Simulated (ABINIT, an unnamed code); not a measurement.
Two runs on H6PbCBr3N (Pm).

```
H Pb C Br N
1.0
     6.03853    0.00000    0.00000
     0.00000    6.05968    0.00000
    -0.00768    0.00000    6.12817
H Pb C Br N
6 1 1 3 1
Direct
  0.21826 0.86210 0.96819
  0.17779 0.00000 0.19864
  0.82510 0.85194 0.06162
  0.86934 0.00000 0.81171
  0.82510 0.14806 0.06162
  0.21826 0.13790 0.96819
  0.47527 0.50000 0.47799
  0.89731 0.00000 0.98852
  0.43003 0.50000 0.97275
  0.43485 0.00000 0.51271
  0.96654 0.50000 0.44074
  0.14061 0.00000 0.03247
```

The cell and positions are those that the Materials Project relaxed with its own functionals (PBE, PBE+U or r2SCAN), kept fixed. Spin-orbit coupling is left out unless a run names it.

The first (ABINIT, G0W0 on PBEsol, norm-conserving files, 2×2×2 mesh, 251 bands, screening to 114.3 eV, Godby-Needs plasmon pole) moved the gap on the mesh from 2.00 eV to 3.83 eV.

Question: What gap does the second give (ABINIT, G0W0 on PBEsol, norm-conserving files, 2×2×2 mesh, 553 bands, screening to 176.9 eV, Godby-Needs plasmon pole)?

3.88 eV, that is +0.04 eV from the first. More bands and a higher cutoff deepen the correlation part, unequally for the two edges.

In the G0W0 run levels were corrected at 2 k points alone, so a gap called «on the mesh» is the least over those, and an edge elsewhere would be missed.

The 2×2×2 mesh is coarse for this cell, which bears on the long-range parts of exchange and screening.

Measured cost of this study's runs, whether or not they are used above (ABINIT, PBEsol, H6PbCBr3N, 12 atoms, cutoff 37 Ha), all on 16 MPI ranks of Intel Xeon 6975P-C (Granite Rapids), shared host:

| run | k-mesh | bands | screening cutoff | frequencies | wall time |
| --- | --- | --- | --- | --- | --- |
| SCF | 4×4×4 | – | – | – | 1.9 min |
| states at fixed density | 2×2×2 | 607 | – | – | 23 min |
| screening | 2×2×2 | 251 | 4.2 Ha | plasmon pole | 2.5 min |
| G0W0 self-energy | 2×2×2 | 251 | 4.2 Ha | plasmon pole | 20 s |
| screening | 2×2×2 | 553 | 6.5 Ha | plasmon pole | 9.4 min |
| G0W0 self-energy | 2×2×2 | 553 | 6.5 Ha | plasmon pole | 3.9 min |

Each time is that of one step. Some steps read the files of earlier runs, which need not all be listed here.

[Paths, hosts, dates, memory and timing lines, banners, echoed tables and standing remarks are left out of the program output.]

[Logs are printed without paths, hosts, clocks, repeated set-up lines and the standing remarks that a program may print on its own settings, such as how far it seeks lower states.]

[Runs of the session that timed out or met a known fault of the program may be left out.]

[Hosts, paths, dates, database ids (printed as entryN), source tags and the programs' standing remarks are cut or masked in the printed files.]

[G0W0 gaps are taken among the corrected bands and points alone; a level outside them can change the order at an edge.]

[Where the unnamed code stands beside ABINIT at settings called matched, ABINIT's density can come from a denser mesh and the files from another edition; pairs whose starting gaps differed by over 0.03 eV were left out, so agreement reads better than it is.]
